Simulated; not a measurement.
# Static equation of state of LaC2 with scattered vacancies (105 atoms)

The cell holds 105 atoms: 35 La and 70 C. Cell: a = 11.943 Å, b = 11.953 Å, c = 13.102 Å, α = 88.8°, β = 91.9°, γ = 89.5°. It derives from LaC2 (I4/mmm, COD entry), repeated 3×3×2. The starting structure: I4/mmm (COD entry) LaC2 (cell 3.934, 3.934, 6.572, 90, 90, 90), 3 x 3 x 2 conventional cells, 1 La, 2 C removed at random; not relaxed, displaced by a Gaussian of 0.02 Å.

Calculated with an electronic-structure code: Kohn-Sham DFT, PBE, PAW (set soft_2), plane waves; cutoff 420 eV, Γ point, fermi-dirac smearing of 0.025 eV, spin polarised, started with 20 parallel moments, ending at 0.0 μB in the cell. Cell and atoms were relaxed first, to V0 = 17.799 Å³ an atom at a residual P0 = 0.006 GPa. The cell was then scaled evenly, and the atoms were relaxed at each volume.

| volume (Å³/atom) | pressure (GPa) |
| --- | --- |
| 16.019 | 10.89 |
| 16.731 | ? |
| 17.265 | 2.808 |
| 18.333 | -2.310 |
| 18.867 | -4.269 |

Task: Fit the third-order Birch–Murnaghan equation to the rows given and interpolate to the withheld row.

Worked fit:

Take the Eulerian strain f = ½[(V0/V)^(2/3) − 1] and the normalised pressure F = (P − P0) / [3f(1 + 2f)^(5/2)]. The third-order Birch–Murnaghan equation is then the line F = B0 + (3/2)B0(B′ − 4) f, so u = f and v = F.

| u = f | v = F (GPa) |
| --- | --- |
| 0.0363831 | 83.6882 |
| 0.0102570 | 86.5439 |
| -0.00975641 | 83.1380 |
| -0.0190505 | 82.4449 |

With n = 4: mean u = 0.00445830, mean v = 83.9538, Σ(u − ū)² = 0.0018075, Σ(u − ū)(v − v̄) = 0.053606. Slope b = 0.053606 / 0.0018075 = 29.657; intercept a = v̄ − b ū = 83.822.

So B0 = a = 83.8 GPa and B′ = 4 + 2b/(3a) = 4.24. At the withheld volume f = 0.02106, F = a + b f = 84.45 GPa, and P = P0 + 3f(1 + 2f)^(5/2) F.

Prediction at 16.731: 5.920 GPa. The run gave 6.034 GPa, so the fit is low by 0.11 GPa (1.9 % of the value).

Among the rows given, the largest miss of the fit is at 16.019, by 0.16 GPa (1.0 % of the range of the table).

Limits: Static cells at zero temperature; the cell shape is held. The program notes that the SCF threshold of these relaxations is loose for the stress. Only the Γ point is sampled, in a cell whose shortest periodic width is 12 Å, which is coarse for a cell with partly filled levels.

Wall times in the study that this comes from, which may hold more runs than are used here (PBE, spin-polarised, LaC2, 105 atoms, k-mesh 1×1×1, cutoff 420 eV), all on 4 threads of AMD EPYC 9R45 (Zen 5), shared host:

| run | runs | wall time |
| --- | --- | --- |
| SCF and DOS | 1 | 47 s |
| relaxation of atoms | 5 | 89 s to 5.2 min each |

[Hosts, paths, dates, database ids (printed as entryN), source tags and the programs' standing remarks are cut or masked in the printed files.]
